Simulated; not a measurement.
## Angle-resolved view of monolayer H-MoS2, strain -1 %

Wanted: the bands by layer, the work function or ionisation potential, and valence spectra of monolayer H-MoS2, strain -1 %.

Method: DFT, PBEsol, plane-wave PAW, scalar-relativistic; PAW set soft_1.

Report form: the programs' logs are mostly left out.

The database entry behind the starting cell differs from later determinations by our own check (about 0.3 % long), so it need not match the best structure at ambient conditions.

## 1. Starting point

It takes space group P6_3/mmc (No. 194, hexagonal). The conventional cell has a = 3.169 Å, b = 3.169 Å, c = 12.324 Å, α = 90.00°, β = 90.00°, γ = 120.00°. Nearest to Mo lie 6 S at 2.41 Å. Nearest to S lie 3 Mo at 2.41 Å. Farther neighbours and most contacts between anions are not listed.

## 2. The crystal that the slab is cut from

The crystal itself, as given and without relaxation, is the reference for what the surface changes.

Contents of input.yaml:

```yaml
crystal:
  lattice:
    - [3.169, 0.0, 0.0]
    - [-1.5845, 2.7444345046, 0.0]
    - [0.0, 0.0, 12.324]
  atoms:
    - { symbol: Mo, position: [0.6666666667, 0.3333333333, 0.75] }
    - { symbol: Mo, position: [0.3333333333, 0.6666666667, 0.25] }
    - { symbol: S, position: [0.6666666667, 0.3333333333, 0.377] }
    - { symbol: S, position: [0.3333333333, 0.6666666667, 0.877] }
    - { symbol: S, position: [0.6666666667, 0.3333333333, 0.123] }
    - { symbol: S, position: [0.3333333333, 0.6666666667, 0.623] }
kpoints:
  mp_grid: { grid: [12, 12, 4] }
scf:
  occupations: { method: fermi_dirac, width: 0.02 }
  n_extra_bands: 12
hamiltonian:
  xc: pbesol
  pseudopotentials: { kind: paw, paw: { folder: soft_1 }, xc_functional: pbe }
output:
  forces: true
  stress: true
  dos:
    projected: true
    de: 0.05
    e_range: [-30, 12]
    nscf_kmesh: { grid: [18, 18, 4] }
```

Started as:

```bash
$ dft run input.yaml --threads 4 --pin off --max-ram 11264MiB --backend cpu --events-out ev --progress --plain --runs-dir out
```

The job ended after 22 s (4 threads of Intel Xeon at 2.50GHz (Skylake/Cascade Lake), shared host; peak memory 0.53 GiB).

Numbers from this step:

- free energy: -13340.3785 eV
- Fermi energy: 11.21 eV
- symmetry operations: 24
- pressure: -2.955 GPa
- gap on the k-mesh: 0.8421 eV
- zero of energy: valence-band maximum
- share of occupied states in no projected shell: 0.0109 of the occupied states in the window

The DOS has structure finer than the step of the table below, so its rows give means over 1 eV, whole bins alone (the curve runs from -16.4 to 6.58 eV). Peaks (eV: height): total -12.7: 11.3, -3.8: 9.75, 1.6: 10.2, 2.1: 10.8; S 3p -6.0: 5.03, -4.5: 4.27, -3.8: 5.65, -2.6: 5.87; Mo 4d -3.8: 3.72, -1.4: 4.49, 1.6: 7.29, 2.1: 5.98; S 3s -12.7: 9.03; Mo 5p* -2.6: 0.194, 2.1: 0.434.

* holds the states left over by the projection beside any projected weight of its own. DOS against E, zero at the valence-band maximum; means over each step; values in states/eV/cell:

```csv
E (eV),total,S 3p,Mo 4d,S 3s,Mo 5p*,Mo 5s
-15,0.317,0.00609,0.00190,0.172,9.3e-4,0.136
-14,1.40,0.0554,0.0411,0.930,0.0138,0.354
-13,6.24,0.164,0.818,5.01,0.0572,0.178
-12,0.0515,2.9e-4,0.0106,0.0405,4.1e-5,4.8e-6
-11,0,0,0,0,0,0
-10,0,0,0,0,0,0
-9,0,0,0,0,0,0
-8,0,0,0,0,0,0
-7,0.261,0.170,0.0610,0.00959,0.00333,0.0170
-6,5.02,3.14,1.53,0.108,0.0740,0.173
-5,3.67,2.32,0.997,0.201,0.0645,0.0881
-4,5.88,3.51,1.92,0.239,0.104,0.0998
-3,4.73,2.84,1.67,0.107,0.0981,0.0186
-2,4.90,3.44,1.21,0.105,0.115,0.0244
-1,3.42,1.18,2.08,0.0544,0.0731,0.0287
0,0.126,0.0495,0.0672,0.00661,0.00162,6.4e-4
1,2.01,0.583,1.29,0.0379,0.0694,0.0245
2,7.85,2.66,4.66,0.159,0.287,0.0847
3,3.92,1.66,1.90,0.143,0.215,0.00759
4,2.21,0.940,1.02,0.144,0.103,0.00336
5,0.0962,0.00571,0.00340,0.00182,0.0405,0.0448
6,1.57,0.113,0.0481,0.0712,0.877,0.464
```

Recipe: projected DOS times atomic cross section and asymmetry factor (linear light, 30° from the polarisation), occupied states only, Fermi edge at 77 K, a Lorentzian width of 0.2 eV growing by 0 eV per eV of binding energy, and a resolution of 0.3 eV. Curves are cut 10 eV under the photon energy, above any shell that the free atom's threshold puts out of reach, or at the lower edge of the window: 11.2 eV at 21.2 eV, 16.4 eV at 60 eV, 16.4 eV at 1486.7 eV and 16.4 eV at 5950 eV. Matrix elements of the solid and inelastic losses aren't modelled, nor non-dipole terms, which matter above 3 keV.

Share of each shell in the spectrum's area (%), by photon energy:

```
shell  21.2 eV  60 eV  1486.7 eV  5950 eV
Mo 5s      0.0    0.4        1.4      4.9
Mo 4d     59.7   38.2       39.7     16.3
 S 3s      0.0   23.2       39.8     71.0
 S 3p     40.2   38.1       18.8      7.5
```

## 3. Relaxation

System of this step: MoS2. The cell holds 3 atoms: 2 S and 1 Mo. Cell: a = 3.137 Å, b = 3.137 Å, c = 18.130 Å, α = 90.0°, β = 90.0°, γ = 120.0°. It derives from MoS2. How the cell was made: sheets cut from a layered crystal; 1 sheet; biaxial strain (%): -1. Regions: L1, 1 atom (1 S); L2, 1 atom (1 Mo); L3, 1 atom (1 S). Vacuum lies along c.

The cut or typed positions aren't at rest, and spectra shift with geometry, so the relaxation comes first. A dispersion term is on.

Contents of input.yaml:

```yaml
crystal:
  lattice:
    - [3.13731, 0.0, 0.0]
    - [-1.568655, 2.71699016, 0.0]
    - [0.0, 0.0, 18.130296]
  atoms:
    - { symbol: S, position: [0.666666667, 0.333333333, 0.586327769] }
    - { symbol: Mo, position: [0.333333333, 0.666666667, 0.5] }
    - { symbol: S, position: [0.666666667, 0.333333333, 0.413672231] }
kpoints:
  mp_grid: { grid: [12, 12, 1] }
scf:
  occupations: { method: fermi_dirac, width: 0.02 }
  n_extra_bands: 8
hamiltonian:
  xc: pbesol
  pseudopotentials: { kind: paw, paw: { folder: soft_1 }, xc_functional: pbe }
  dispersion: d3bj
output:
  forces: true
  write_potential: true
  volumetric_format: []
relax:
  f_tol: 0.03
  max_steps: 45
```

It took 14 s on 4 threads; peak memory 0.45 GiB; 31 s of CPU time.

Step by step:

```csv
step,energy less that of the first step (eV),largest force component (eV/Å)
1,0.0000,0.1608
2,-0.0011,0.0656
3,-0.0013,0.0002
```

Forces are held to the 12 operations that the run works with; a distortion that breaks them can't arise in this run.

The relaxed structure:

```xyz
3
Lattice="3.1373 0.0000 0.0000 -1.5687 2.7170 0.0000 0.0000 0.0000 18.1303" Properties=species:S:1:pos:R:3
S     1.5687    0.9057   10.6220
Mo    0.0000    1.8113    9.0651
S     1.5687    0.9057    7.5083
```

Numbers from this step:

| Property | Result |
| --- | --- |
| free energy | -6670.9164 eV |
| Fermi energy | 0.5157 eV |
| symmetry operations | 12 |
| gap on the k-mesh | 1.814 eV |
| ionisation potential, upper face | 5.969 eV |
| upper vacuum level less the lowest empty level (Kohn–Sham affinity) | 4.154 eV |
| ionisation potential, lower face | 5.969 eV |

The relaxation ends 0.4 meV an atom lower, with a largest force component of 2.0e-4 eV/Å.

## 4. Layer-resolved bands, DOS and potential

The main run: bands along the zone's path, the projected DOS and the planar potential.

Contents of input.yaml:

```yaml
crystal:
  lattice:
    - [3.1373100003, 0.0, 0.0]
    - [-1.5686550001, 2.7169901598, 0.0]
    - [0.0, 0.0, 18.130296]
  atoms:
    - { symbol: S, position: [0.6666666667, 0.3333333333, 0.5858723695] }
    - { symbol: Mo, position: [0.3333333333, 0.6666666667, 0.5] }
    - { symbol: S, position: [0.6666666667, 0.3333333333, 0.4141276305] }
kpoints:
  mp_grid: { grid: [12, 12, 1] }
scf:
  occupations: { method: fermi_dirac, width: 0.02 }
  n_extra_bands: 8
hamiltonian:
  xc: pbesol
  pseudopotentials: { kind: paw, paw: { folder: soft_1 }, xc_functional: pbe }
output:
  forces: true
  write_potential: true
  volumetric_format: []
  dos:
    projected: true
    de: 0.05
    e_range: [-30, 12]
    method: { smearing: { sigma: 0.12, scheme: gaussian } }
  eigenstates:
    kpoints:
      - [0.33333333, 0.33333333, 0.0]
      - [0.31666667, 0.31666667, 0.0]
      - [0.3, 0.3, 0.0]
      - [0.28333333, 0.28333333, 0.0]
      - [0.26666667, 0.26666667, 0.0]
      - [0.25, 0.25, 0.0]
      # [... 40 more points ...]
      - [0.36666667, 0.26666667, 0.0]
      - [0.35, 0.3, 0.0]
    e_range: [-8.0, 6.0]
    unfold:
      supercell_matrix: [[1, 0, 0], [0, 1, 0], [0, 0, 1]]
      layers:
        axis: 3
        edges: [0.193502, 0.435596, 0.466906, 0.533094, 0.564404, 0.806497]
```

Wall time 18 s (4 threads); peak memory 0.47 GiB; 41 s of CPU time.

This step gave:

```yaml
free_energy: -6670.1740 eV
gap_on_the_k_mesh: 1.815 eV
share_of_occupied_states_in_no_projected_shell: 0.0113 of the occupied states in the window
```

A(k,E), total over k along the path and E. Zero: valence-band maximum.

Ten even steps from '_' (0.03 eV⁻¹) to '@' (5.47 eV⁻¹), each cell a mean:
```
..____________::..________________::::....::--------..____..
::----..________..::::::--::..::::....::::________..--++--::
::::--======::..::==%%@@@@@@%%++----::____..::----::....::::
____..::::::--++**++::..__..::==++====++++==------::::..____
::::......::::::..________________......______________::::::
____________________________________________________________
____________________________________________________________
____________________________________________________________
::::..____________::::::::::::::..__________________..::::::
____..::::::::----..__________..::::..____..----::::..______
________..--==--::::--::..::------::--==++==--::::__________
____..::::__________::==**==--..__::++==--........::..______
::::..____::::::--==::--::--::--++--______..::::::----::::::
..____..::____..::--++++++++++==..::::..____________....__..
----==--....::------::..__..::----..__..::::::::::::::====--
----============--..____________::==::..__________......::--
--::____..--::..__________________..--==--::::::::::::::::--
::..____::..__________________________..::::......______..::
..::====::::::::::______________..::::..__..::::::::::::::..
::::::..__________::::::::::::::..____..::::..__..::----::::
____________________________________________::::::..________
____________________________________________________________
```
Columns: k along the path (Å⁻¹) from 0 to 3.16; rows upwards: E (eV) from -6.79 to 4.15.

A(k,E), top over k along the path and E. Zero: valence-band maximum.

Ten even steps from '_' (0.01 eV⁻¹) to '@' (1.53 eV⁻¹), each cell a mean:
```
______________::..________________::::......::::::::..______
......__________..::::::--::..::::____....__________::::....
::::::::::::......--%%@@@@@@%%++--::..______..__________..::
______......::--++==::..__..::====------::..________________
________....::::..________________....______________________
____________________________________________________________
____________________________________________________________
____________________________________________________________
__________________....::::::::..____________________________
______........::::..____________....______..::::::..________
________..====--::::::..__..::------::::====----::__________
____..--::__________..--==--::..__..==++--::......--..______
::--::____::::..::::..::::::..::--::____..::::::::--==----::
..____..::____..::::--::::::--::__..::..____________::::....
====++==....::::::::..______..::::____....::....::::::++====
----==========--..______________..--::..____________....::--
--::______--::..__________________..--==--::::::::::::::::--
--..____::..__________________________..::::......______..--
..--====::::::::..______________........__..::------::----..
::::....__________..::......::..______..::::..__..::----::::
____________________________________________::::::..________
____________________________________________________________
```
Columns: k along the path (Å⁻¹) from 0 to 3.16; rows upwards: E (eV) from -6.79 to 4.15.

A(k,E), middle over k along the path and E. Zero: valence-band maximum.

Ten even steps from '0' (0.01 eV⁻¹) to '9' (1.74 eV⁻¹), each cell a mean:
```
310000021000000002211333341013
355210001212221221132100115853
335986422479888544311356664123
002444577621002566789987765200
553124431000000012211111001455
100000000000000000000000000001
000000000000000000000000000000
000000000000000000000000000000
653000000222222210000000012456
003543333100000123100133332100
000012210111111101356421100000
000100000024543102431000010000
110001234522122464000011111111
000010012479997412210000000000
012210122441113420012222211210
333333333100000134200000000023
110002210000000001232233333221
000010000000000000001100000000
012222332100000023310000011110
111000001233233310012100011111
000000000000100000000011100000
000000000000000000000000000000
```
Columns: k along the path (Å⁻¹) from 0 to 3.16; rows upwards: E (eV) from -6.79 to 4.15.

Peaks of A(k,E) at the labelled points: for each region the eleven nearest the zero at most, each over 6 % of that point's highest, and the highest may be left out; weight and spread sum the levels within three half widths or 0.3 eV, so near peaks share levels. Peaks of the spectral function, the first 40 of 80 rows:

```
point  weight on  E (eV)  A (1/eV)  weight near the peak  rms spread of levels (eV)
    K      total   -5.61     3.256                     1                          0
    K      total   -4.73     3.373                     1                          0
    K      total   -4.21     3.416                     1                          0
    K      total   -3.57     3.382                     1                          0
    K      total   -2.95     3.357                     1                          0
    K      total   -2.17     3.271                     1                          0
    K      total    0.01     3.199                     1                          0
    K      total    1.81     3.215                     1                          0
    K      total    3.07      3.28                     1                          0
    K      total    3.73     3.277                     1                          0
    K        top   -5.61     0.786                  0.24                          0
    K        top   -4.73     1.095                 0.328                          0
    K        top   -4.21     0.971                 0.283                          0
    K        top   -3.57     0.872                 0.253                          0
    K        top   -2.95     1.306                 0.396                          0
    K        top   -2.17      0.94                 0.287                          0
    K        top    0.01     0.314                 0.097                          0
    K        top    1.81     0.161                 0.048                          0
    K        top    3.07     0.805                  0.25                          0
    K        top    3.73       0.4                 0.119                          0
    K     middle   -5.61     0.632                 0.195                          0
    K     middle   -4.73     0.271                 0.072                          0
    K     middle   -4.21     0.664                 0.195                          0
    K     middle   -3.57     1.159                 0.356                          0
    K     middle   -2.95      0.18                 0.041                          0
    K     middle   -2.17      0.67                 0.205                          0
    K     middle    0.01     2.219                 0.697                          0
    K     middle    1.81     1.967                 0.614                          0
    K     middle    3.07     1.209                 0.361                          0
    K     middle    3.73     2.033                 0.627                          0
    Γ      total   -5.79     3.181                     1                          0
    Γ      total   -2.63     6.443                     2                          0
    Γ      total   -1.85     3.695                     1                          0
    Γ      total   -1.45     6.588                     2                          0
    Γ      total   -0.07     3.253                     1                          0
    Γ      total    2.91     7.105                     4                       0.14
    Γ      total    3.19     7.114                     4                       0.14
    Γ        top   -5.79     0.669                  0.21                          0
    Γ        top   -2.63     0.719                 0.218                          0
    Γ        top   -1.85     1.083                 0.314                          0
```

The DOS has structure finer than the step of the table below, so its rows give means over 0.5 eV, whole bins alone (the curve runs from -16.0 to 6.38 eV). Peaks (eV: height): total -12.12: 4.91, -3.92: 4.82, -3.22: 5.17, 2.68: 4.94; S 3p -5.12: 2.51, -3.92: 2.86, -3.22: 3.20, -1.72: 2.79; Mo 4d -0.82: 1.82, 2.38: 2.99, 2.68: 2.96, 2.98: 2.41; S 3s -12.12: 3.88; Mo 5s -13.92: 0.240, -13.52: 0.264, -13.02: 0.230, -3.82: 0.217.

* holds the states left over by the projection beside any projected weight of its own. DOS against E, zero at the valence-band maximum; means over each step; values in states/eV/cell:

```
E (eV)   total     S 3p    Mo 4d     S 3s    Mo 5s   Mo 5p*
 -15.0       0        0        0        0        0        0
 -14.5  0.0371   6.0e-4   1.1e-4   0.0192   0.0171   4.5e-5
 -14.0   0.442   0.0108  0.00322    0.240    0.186  0.00189
 -13.5   0.538   0.0216   0.0112    0.325    0.175  0.00515
 -13.0   0.984   0.0386   0.0414    0.740    0.148   0.0135
 -12.5    2.75   0.0932    0.299     2.20    0.116   0.0342
 -12.0    3.21   0.0577    0.552     2.54   0.0345   0.0256
 -11.5  0.0344   3.6e-4  0.00663   0.0272   5.8e-5   2.2e-4
 -11.0       0        0        0        0        0        0
 -10.5       0        0        0        0        0        0
 -10.0       0        0        0        0        0        0
  -9.5       0        0        0        0        0        0
  -9.0       0        0        0        0        0        0
  -8.5       0        0        0        0        0        0
  -8.0       0        0        0        0        0        0
  -7.5       0        0        0        0        0        0
  -7.0       0        0        0        0        0        0
  -6.5  2.4e-4   1.6e-4   4.3e-5   9.5e-6   2.0e-5   4.0e-6
  -6.0   0.512    0.330    0.116   0.0198   0.0377  0.00884
  -5.5    2.59     1.52    0.853   0.0613    0.105   0.0452
  -5.0    2.49     1.54    0.802   0.0561   0.0444   0.0456
  -4.5   0.928    0.617    0.261   0.0312  0.00392   0.0149
  -4.0    3.23     1.90    0.898    0.251    0.110   0.0717
  -3.5    2.70     1.64    0.821    0.131   0.0561   0.0462
  -3.0    2.79     1.69     1.01   0.0436  0.00749   0.0468
  -2.5    1.74    0.982    0.691   0.0192  0.00939   0.0396
  -2.0    2.77     1.79    0.847   0.0861  0.00487   0.0484
  -1.5    2.73     2.06    0.526   0.0704   0.0115   0.0644
  -1.0    2.65     1.65    0.876   0.0372   0.0202   0.0623
  -0.5    2.23    0.734     1.40   0.0296   0.0189   0.0522
   0.0   0.641    0.184    0.434  0.00663  0.00317   0.0125
   0.5  7.1e-4   1.6e-4   5.4e-4        0        0   8.7e-6
   1.0       0        0        0        0        0        0
   1.5  0.0199  0.00384   0.0146   5.5e-5   9.7e-4   4.5e-4
   2.0    1.94    0.662     1.17   0.0194   0.0244   0.0720
   2.5    4.31     1.39     2.67   0.0717   0.0413    0.133
   3.0    3.70     1.29     2.08    0.115   0.0419    0.173
   3.5    1.97    0.770    0.989   0.0727  0.00501    0.128
   4.0    1.41    0.633    0.625   0.0597   2.2e-5   0.0908
   4.5    2.07    0.946    0.927    0.101        0   0.0972
   5.0   0.569    0.205    0.285   0.0606   2.4e-5   0.0186
   5.5   0.197  0.00685   0.0100  0.00956   0.0108    0.160
   6.0   0.787   0.0104   0.0111   0.0130   0.0495    0.703
```

(Continued in part 2 of 2.)

[Logs are printed without paths, hosts, clocks, repeated set-up lines and the standing remarks that a program may print on its own settings, such as how far it seeks lower states.]

[Hosts, paths, dates, database ids (printed as entryN), source tags and the programs' standing remarks are cut or masked in the printed files.]

[Maps of the electrostatic potential energy from the program leave out the sawtooth potential of an applied field or a dipole correction, so their vacuum need not be flat; work functions include it.]
